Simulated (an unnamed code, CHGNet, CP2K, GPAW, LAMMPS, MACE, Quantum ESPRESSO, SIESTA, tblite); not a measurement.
# SIESTA on glassy 25SiO2-50B2O3-12CaO-12Na2O (mol %) (62 atoms): settings against a plane-wave reference

Wanted: SIESTA inputs and outputs for glassy 25SiO2-50B2O3-12CaO-12Na2O (mol %) (62 atoms), checked against a plane-wave reference.

Method: the method is named at each step, in SIESTA 5.4.2.

## (1) The starting structure

The cell holds 62 atoms: 4 Si, 16 B, 2 Ca, 4 Na and 36 O. Its edges and angles: a = 8.940 Å, b = 8.940 Å, c = 8.940 Å, α = 90.0°, β = 90.0°, γ = 90.0°. 62 atoms (4 Si, 16 B, 2 Ca, 4 Na, 36 O) placed at random at 2.2 g/cm³, melted at 3000 K for 20 ps at fixed volume with the Buckingham and Coulomb pair potential of Guillot and Sator (Geochim. Cosmochim. Acta 71, 1249 (2007)) with the boron terms of Wang et al. (J. Non-Cryst. Solids 498, 294 (2018)). Quenched from 3000 K to 300 K at 20 K/ps and fixed volume, held 10 ps at zero pressure.

The yardstick, on the same geometry:

| Property | Result |
| --- | --- |
| method | Kohn-Sham DFT, PBE, PAW, plane waves (unnamed code); cutoff 420 eV, Γ point, fermi-dirac smearing of 0.05 eV; PAW set soft_2 |
| r.m.s. force component | 1.039 eV/Å |
| longest force | 4.031 eV/Å |
| pressure | -0.6631 GPa |
| gap (highest filled to lowest empty level) | 3.77 eV |
| SCF cycles | 9 |
| time | 6.1 s on 4 threads of Arm Neoverse V1, shared host |
| CPU time | 22 s |

## (2) PBE, DZP, shift 0.01 Ry, mesh 500 Ry

Method: Kohn-Sham DFT, PBE, PseudoDojo 0.4.1 norm-conserving pseudopotentials (converted to PSML), numerical atomic orbitals (DZP), diagonalisation.

The .psml files are PseudoDojo norm-conserving potentials that we converted to this format, checked against plane waves on the same files for H, C, O, Si, Ge and Ca alone.

input.fdf reads:

```
SystemLabel cell
NumberOfAtoms 62
NumberOfSpecies 5
%block ChemicalSpeciesLabel
  1 14 Si
  2 5 B
  3 20 Ca
  4 11 Na
  5 8 O
%endblock ChemicalSpeciesLabel
LatticeConstant 1.0 Ang
%block LatticeVectors
  8.94046 0.00000 0.00000
  0.00000 8.94046 0.00000
  0.00000 0.00000 8.94046
%endblock LatticeVectors
PAO.BasisSize DZP
PAO.EnergyShift 0.01 Ry
XC.Functional GGA
XC.Authors PBE
MeshCutoff 500 Ry
%block kgrid_Monkhorst_Pack
  1 0 0 0.0
  0 1 0 0.0
  0 0 1 0.0
%endblock kgrid_Monkhorst_Pack
SolutionMethod diagon
OccupationFunction FD
ElectronicTemperature 580 K
SCF.Mixer.Method Pulay
SCF.Mixer.Weight 0.15
SCF.Mixer.History 8
SCF.Mix Hamiltonian
MaxSCFIterations 300
SCF.DM.Tolerance 1e-04
SCF.H.Tolerance 1.0e-3 eV
WriteForces T
Write.HirshfeldPop T
Write.VoronoiPop T
Write.DM F
Write.H F
XML.Write F
AtomicCoordinatesFormat Fractional
%block AtomicCoordinatesAndAtomicSpecies
  0.44950 0.46048 0.53103 1
  0.98107 0.92916 0.74755 1
  0.12250 0.45450 0.09627 1
  0.61942 0.29814 0.91325 1
  0.43257 0.70188 0.32676 2
  0.68308 0.68408 0.15764 2
  0.97798 0.60460 0.62749 2
  0.03215 0.27232 0.36162 2
  0.93146 0.69434 0.32553 2
  0.45378 0.21491 0.33029 2
  0.59182 0.95831 0.43686 2
  0.35784 0.25086 0.07483 2
  0.86963 0.04012 0.45542 2
  0.93462 0.25865 0.99149 2
  0.16446 0.78416 0.17005 2
  0.17006 0.38483 0.60251 2
  0.15454 0.04464 0.97272 2
  0.68631 0.57040 0.73442 2
  0.55982 0.06293 0.73747 2
  0.68558 0.84390 0.88681 2
  0.44810 0.95480 0.11131 3
  0.90386 0.63592 0.92987 3
  0.24813 0.81893 0.54135 4
  0.43734 0.61711 0.94031 4
  0.84162 0.97444 0.13035 4
  0.74985 0.43571 0.42694 4
  0.54691 0.63352 0.22290 5
  0.92763 0.01982 0.59594 5
  0.56575 0.21174 0.76408 5
  0.66169 0.72311 0.78448 5
  0.03163 0.14352 0.02538 5
  0.53151 0.07906 0.33960 5
  0.57395 0.00251 0.59478 5
  0.11154 0.29446 0.49369 5
  0.50946 0.82568 0.40190 5
  0.32482 0.37823 0.63352 5
  0.00675 0.75629 0.68877 5
  0.30888 0.76975 0.23733 5
  0.36808 0.59298 0.42876 5
  0.50612 0.33711 0.40842 5
  0.83979 0.54521 0.69371 5
  0.84371 0.90230 0.86578 5
  0.15923 0.90286 0.06180 5
  0.78285 0.23098 0.95984 5
  0.11782 0.63758 0.10022 5
  0.99471 0.40147 0.97598 5
  0.32839 0.21889 0.23431 5
  0.29436 0.11958 0.99658 5
  0.27880 0.38566 0.03740 5
  0.59013 0.52772 0.61685 5
  0.03835 0.79852 0.28625 5
  0.66736 0.77765 0.03677 5
  0.92293 0.15665 0.36698 5
  0.82101 0.65496 0.22047 5
  0.09777 0.50704 0.66570 5
  0.75740 0.94438 0.40331 5
[... 2 atom lines left out ...]
  0.64572 0.47158 0.87161 5
  0.12980 0.00693 0.81560 5
  0.58561 0.96466 0.85745 5
  0.04962 0.37480 0.24378 5
%endblock AtomicCoordinatesAndAtomicSpecies
```

Launch:

```
> OMP_NUM_THREADS=1 mpirun -np 2 siesta < input.fdf > output.txt
```

The program printed:

```text
Version         : 5.4.2
reinit: System Name:
reinit: System Label: cell
initatom: Reading input for the pseudopotentials and atomic orbitals ----------
Species number:   1 Atomic number:   14 Label: Si
Species number:   2 Atomic number:    5 Label: B
Species number:   3 Atomic number:   20 Label: Ca
Species number:   4 Atomic number:   11 Label: Na
Species number:   5 Atomic number:    8 Label: O
Ground state valence configuration (from tables):   3s02  3p02  3d00  4f00
Ground state valence configuration (from tables):   2s02  2p01  3d00  4f00
Ground state valence configuration (from tables):   4s02  4p00  3d00  4f00
Ground state valence configuration (from tables):   3s01  3p00  3d00  4f00
Ground state valence configuration (from tables):   2s02  2p04  3d00  4f00
---- Processing specs for species: Si
GGA--PBE XC_GGA_X_PBE--XC_GGA_C_PBE pb
---- Processing specs for species: B
GGA--PBE XC_GGA_X_PBE--XC_GGA_C_PBE pb
---- Processing specs for species: Ca
GGA--PBE XC_GGA_X_PBE--XC_GGA_C_PBE pb
Semicore shell(s) with  8 electrons included in the valence for Ca
---- Processing specs for species: Na
GGA--PBE XC_GGA_X_PBE--XC_GGA_C_PBE pb
Semicore shell(s) with  8 electrons included in the valence for Na
---- Processing specs for species: O
GGA--PBE XC_GGA_X_PBE--XC_GGA_C_PBE pb
Semicore shell(s): 3s 3p
Fallback to non-perturbative polarization scheme for Ca
Please see the manual if this is not desired in principle
Semicore shell(s): 2s 2p
Fallback to non-perturbative polarization scheme for Na
Please see the manual if this is not desired in principle
Si pseudopotential only contains V_ls up to l=2 -- lmxkb reset.
B pseudopotential only contains V_ls up to l=1 -- lmxkb reset.
Na pseudopotential only contains V_ls up to l=1 -- lmxkb reset.
O pseudopotential only contains V_ls up to l=2 -- lmxkb reset.
Using PAO.SplitTailNorm
%block ChemicalSpeciesLabel
    1   14 Si                      # Species index, atomic number, species label
[... lines left out ...]
Total number of electrons:   336.000000
[... lines left out ...]
outcell: Cell angles (23,13,12) (deg):     90.0000     90.0000     90.0000
outcell: Cell volume (Ang**3)        :    714.6273
Gamma-point calculation with interaction between periodic images
Gamma-point calculation with interaction between periodic images
Some features might not work optimally:
Some features might not work optimally:
e.g. DM initialization from atomic data
e.g. DM initialization from atomic data
new_DM -- step:     1
Initializing Density Matrix...
Attempting to read DM from file... Failed...
DM filled with atomic data:
InitMesh: MESH = 128 x 128 x 128 = 2097152
InitMesh: Mesh cutoff (required, used) =   500.000   566.503 Ry
stepf: Fermi-Dirac step function
        iscf     Eharris(eV)        E_KS(eV)     FreeEng(eV)     dDmax    Ef(eV) dHmax(eV)
   scf:    1   -24963.799766   -25040.132607   -25040.132607  1.770385 -6.477435  8.753889
   scf:    2   -25069.979710   -25056.153277   -25056.153277  0.068800 -5.374186  5.594942
   scf:    3   -25070.008958   -25066.804499   -25066.804499  0.112923 -4.941154  1.617630
[...]
scf:   10   -25067.012472   -25067.012467   -25067.012467  0.000241 -4.048488  0.002564
   scf:   11   -25067.012467   -25067.012467   -25067.012467  0.000063 -4.047319  0.000825
SCF Convergence by DM+H criterion
max |DM_out - DM_in|         :     0.0000625923
max |H_out - H_in|      (eV) :     0.0008246256
SCF cycle converged after 11 iterations
Using DM_out to compute the final energy and forces
siesta: E_KS(eV) =           -25067.0125
siesta: E_KS - E_eggbox =    -25067.0125
siesta: Atomic forces (eV/Ang):
     1   -1.329409    0.852128   -1.099663
     2   -1.118205   -0.493288   -1.392059
     3    2.036557   -0.701430    1.194323
[...]
61   -1.403784    0.218587    2.311170
    62   -0.875130   -1.267931    2.062386
----------------------------------------
   Tot    0.031986    0.039322   -0.030498
----------------------------------------
   Max    4.097646
   Res    1.087226    sqrt( Sum f_i^2 / 3N )
----------------------------------------
   Max    4.097646    constrained
Stress tensor Voigt[x,y,z,yz,xz,xy] (kbar):       -3.98      -10.23      -12.13       -9.71       -3.96       23.36
(Free)E + p*V (eV/cell)   -25063.0962
Target enthalpy (eV/cell)   -25067.0125
siesta: Program's energy decomposition (eV):
siesta: Ebs     =     -5837.034224
siesta: Eions   =     36151.512146
siesta: Ena     =      5215.324752
siesta: Ekin    =     15890.059195
siesta: Enl     =     -4004.790595
siesta: DEna    =       -35.605258
siesta: DUscf   =        17.701666
siesta: Ex      =     -5596.575461
siesta: Ec      =      -401.614619
siesta: Exc     =     -5998.190080
siesta: Eharris =    -25067.012467
siesta: Etot    =    -25067.012467
siesta: FreeEng =    -25067.012467
siesta: Final energy (eV):
siesta:  Band Struct. =   -5837.034224
siesta:       Kinetic =   15890.059195
siesta:       Hartree =    9581.587328
siesta:         Exch. =   -5596.575461
siesta:         Corr. =    -401.614619
siesta:   Exch.-corr. =   -5998.190080
siesta:  Ion-electron =  -34085.551335
siesta:       Ion-ion =  -10454.917574
siesta:         Total =  -25067.012467
siesta:         Fermi =      -4.047319
siesta: Stress tensor (static) (eV/Ang**3):
siesta:    -0.002483    0.014583   -0.002471
siesta:     0.014583   -0.006384   -0.006057
siesta:    -0.002471   -0.006057   -0.007573
siesta: Cell volume =        714.627284 Ang**3
siesta: Pressure (static):
siesta:                Solid            Molecule  Units
siesta:           0.00005969          0.00025913  Ry/Bohr**3
siesta:           0.00548010          0.02379207  eV/Ang**3
siesta:           8.78008606         38.11910241  kBar
    Orbital volume contribution        =          27.285027 eV
    (Free)E + p_basis*V_orbitals       =      -25039.727440 eV
    (Free)Eharris+ p_basis*V_orbitals  =      -25039.727440 eV
Hirshfeld Atomic Populations:
Atom #   charge [q] valence [e]  Species
     1     0.411319    3.588681  Si
     2     0.408350    3.591650  Si
     3     0.427421    3.572579  Si
[...]
5     0.160850    2.839150  B
     6     0.238356    2.761644  B
     7     0.172155    2.827845  B
[...]
21     0.475946    9.524054  Ca
    22     0.441116    9.558884  Ca
    23     0.339609    8.660391  Na
    24     0.318867    8.681133  Na
    25     0.229456    8.770544  Na
[...]
27    -0.186804    6.186804  O
    28    -0.189559    6.189559  O
    29    -0.173538    6.173538  O
[...]
--------------------
 Total     0.000000
Voronoi Atomic Populations:
Atom #   charge [q] valence [e]  Species
[...]
3     0.499659    3.500341  Si
     4     0.473281    3.526719  Si
[...]
19     0.277731    2.722269  B
    20     0.223656    2.776344  B
    21     0.380739    9.619261  Ca
    22     0.369530    9.630470  Ca
[...]
25     0.239657    8.760343  Na
    26     0.266763    8.733237  Na
[...]
61    -0.174790    6.174790  O
    62    -0.212870    6.212870  O
--------------------
 Total     0.000000
```

Banners, paths, timers and routine set-up lines are dropped from the logs unmarked, and long logs keep their key lines alone; longer cuts are marked.

Numbers from this run, and their distance from the reference:

| Property | Result |
| --- | --- |
| r.m.s. force component | 1.087 eV/Å |
| r.m.s. difference of force components | 165.6 meV/Å |
| longest difference of force vectors | 712.9 meV/Å |
| force difference over r.m.s. force | 15.93 % |
| slope of forces against the reference's | 1.034 |
| correlation of force components | 0.9889 |
| gap (highest filled to lowest empty level) | 3.67 eV |
| gap difference | -0.0999 eV |
| pressure | 0.878 GPa |
| pressure difference | 1.541 GPa |

Length of the force difference by element (eV/Å):

```csv
element,atoms,mean,most
B,16,0.20,0.41
Ca,2,0.63,0.68
Na,4,0.098,0.14
O,36,0.26,0.71
Si,4,0.24,0.43
```

Levels nearest the highest filled one (eV from it): -1.16, -1.12, -1.04, -0.88, -0.71, -0.69, -0.62, -0.51, -0.46, -0.34, -0.21, 0.00, 3.67, 4.10, 4.60, 5.05, 5.28, 5.40, 5.58, 5.78, 5.90, 6.04, 6.26, 6.32.

The surroundings of Na26, picked at random, nearest first, numbered as they follow in the input and with coordinates relative to it.

```csv
atom,x,y,z,distance (Å),bonds,Hirshfeld charge (e),Fx,Fy,Fz (eV/Å)
Na26,0.00,0.00,0.00,0.00,5,0.28,0.36,0.17,0.09
O40,-2.18,-0.88,-0.17,2.36,3,-0.19,1.05,-0.34,-0.04
O50,-1.43,0.82,1.70,2.37,3,-0.19,-0.46,-0.24,-0.98
O57,1.82,1.62,0.31,2.46,3,-0.19,-1.23,0.00,-1.83
O41,0.80,0.98,2.39,2.70,4,-0.23,0.30,-1.06,0.20
O54,0.64,1.96,-1.85,2.77,4,-0.12,-0.60,-0.80,-0.97
Si1,-2.69,0.22,0.93,2.85,4,0.41,-1.33,0.85,-1.10
B9,1.62,2.31,-0.91,2.97,3,0.22,2.56,0.17,2.60
B8,2.52,-1.46,-0.58,2.97,3,0.26,0.78,0.34,1.04
O53,1.55,-2.49,-0.54,2.98,3,-0.14,0.33,1.27,-1.69
B18,-0.57,1.20,2.75,3.05,4,0.16,0.43,0.71,0.26
B7,2.04,1.51,1.79,3.11,4,0.17,-1.85,0.56,-1.39
O27,-1.81,1.77,-1.82,3.12,3,-0.19,2.12,-0.19,-1.53
O62,2.68,-0.54,-1.64,3.19,2,-0.18,-0.88,-1.27,2.06
```

Forces lie 16 % from the reference's.

## (3) PBE, SZP, shift 0.01 Ry, mesh 500 Ry

Method: Kohn-Sham DFT, PBE, PseudoDojo 0.4.1 norm-conserving pseudopotentials (converted to PSML), numerical atomic orbitals (SZP), diagonalisation.

Changes to input.fdf since step 2:

```diff
@@ -16,3 +16,3 @@
 %endblock LatticeVectors
-PAO.BasisSize DZP
+PAO.BasisSize SZP
 PAO.EnergyShift 0.01 Ry
```

The program printed:

```text
Version         : 5.4.2
reinit: System Name:
reinit: System Label: cell
initatom: Reading input for the pseudopotentials and atomic orbitals ----------
Species number:   1 Atomic number:   14 Label: Si
Species number:   2 Atomic number:    5 Label: B
Species number:   3 Atomic number:   20 Label: Ca
Species number:   4 Atomic number:   11 Label: Na
Species number:   5 Atomic number:    8 Label: O
Ground state valence configuration (from tables):   3s02  3p02  3d00  4f00
Ground state valence configuration (from tables):   2s02  2p01  3d00  4f00
Ground state valence configuration (from tables):   4s02  4p00  3d00  4f00
Ground state valence configuration (from tables):   3s01  3p00  3d00  4f00
Ground state valence configuration (from tables):   2s02  2p04  3d00  4f00
[... lines left out ...]
stepf: Fermi-Dirac step function
        iscf     Eharris(eV)        E_KS(eV)     FreeEng(eV)     dDmax    Ef(eV) dHmax(eV)
[... lines left out ...]
SCF Convergence by DM+H criterion
[... lines left out ...]
SCF cycle converged after 11 iterations
[... lines left out ...]
   Max    3.748039
[... lines left out ...]
   Max    3.748039    constrained
Stress tensor Voigt[x,y,z,yz,xz,xy] (kbar):      -73.87      -80.05      -76.19       -6.16      -17.68       15.64
[... lines left out ...]
siesta: FreeEng =    -25040.389914
[... lines left out ...]
siesta:       Ion-ion =  -10454.917574
siesta:         Total =  -25040.389914
siesta:         Fermi =      -5.113429
siesta: Stress tensor (static) (eV/Ang**3):
siesta:    -0.046103    0.009759   -0.011033
siesta:     0.009759   -0.049963   -0.003843
siesta:    -0.011033   -0.003844   -0.047552
siesta: Cell volume =        714.627284 Ang**3
siesta: Pressure (static):
siesta:                Solid            Molecule  Units
siesta:           0.00052140          0.00068052  Ry/Bohr**3
siesta:           0.04787269          0.06248243  eV/Ang**3
siesta:          76.70051202        100.10789637  kBar
    Orbital volume contribution        =          22.758365 eV
    (Free)E + p_basis*V_orbitals       =      -25017.631549 eV
    (Free)Eharris+ p_basis*V_orbitals  =      -25017.631549 eV
Hirshfeld Atomic Populations:
Atom #   charge [q] valence [e]  Species
     1     0.427002    3.572998  Si
     2     0.423549    3.576451  Si
     3     0.442093    3.557907  Si
[...]
5     0.171382    2.828618  B
     6     0.243842    2.756158  B
     7     0.182378    2.817622  B
[...]
21     0.505913    9.494087  Ca
    22     0.458023    9.541977  Ca
    23     0.352839    8.647161  Na
    24     0.329360    8.670640  Na
    25     0.233223    8.766777  Na
[...]
27    -0.195354    6.195354  O
    28    -0.198740    6.198740  O
    29    -0.178357    6.178357  O
[...]
--------------------
 Total    -0.000001
Voronoi Atomic Populations:
Atom #   charge [q] valence [e]  Species
[...]
3     0.571302    3.428698  Si
     4     0.547128    3.452872  Si
[...]
19     0.347577    2.652423  B
    20     0.269776    2.730224  B
    21     0.416735    9.583265  Ca
    22     0.398588    9.601412  Ca
[...]
25     0.262484    8.737516  Na
    26     0.287374    8.712626  Na
[...]
61    -0.219232    6.219232  O
    62    -0.260548    6.260548  O
--------------------
 Total    -0.000001
```

Against the reference:

```
r.m.s. force component                           : 1.204 eV/Å
r.m.s. difference of force components            : 459.9 meV/Å
longest difference of force vectors              : 1738 meV/Å
force difference over r.m.s. force               : 44.25 %
slope of forces against the reference's          : 1.073
correlation of force components                  : 0.9263
gap (highest filled to lowest empty level) : 3.777 eV
gap difference                                   : 0.007 eV
pressure                                         : 7.67 GPa
pressure difference                              : 8.333 GPa
```

This is a coarse setting, run to see what it loses.

Against the first run (16 %), the force difference from the reference is 44 %, with 552 basis functions against 782: the smaller basis costs accuracy.

[end of part 1 of 2]

[Also dropped from logs without a mark: logging warnings of Python, and SIESTA's first energy breakdown and zero terms.]

[Logs are printed without paths, hosts, clocks, repeated set-up lines and the standing remarks that a program may print on its own settings, such as how far it seeks lower states.]

[Hosts, paths, dates, database ids (printed as entryN), source tags and the programs' standing remarks are cut or masked in the printed files.]

[This study's Quantum ESPRESSO runs used version 7.5.]
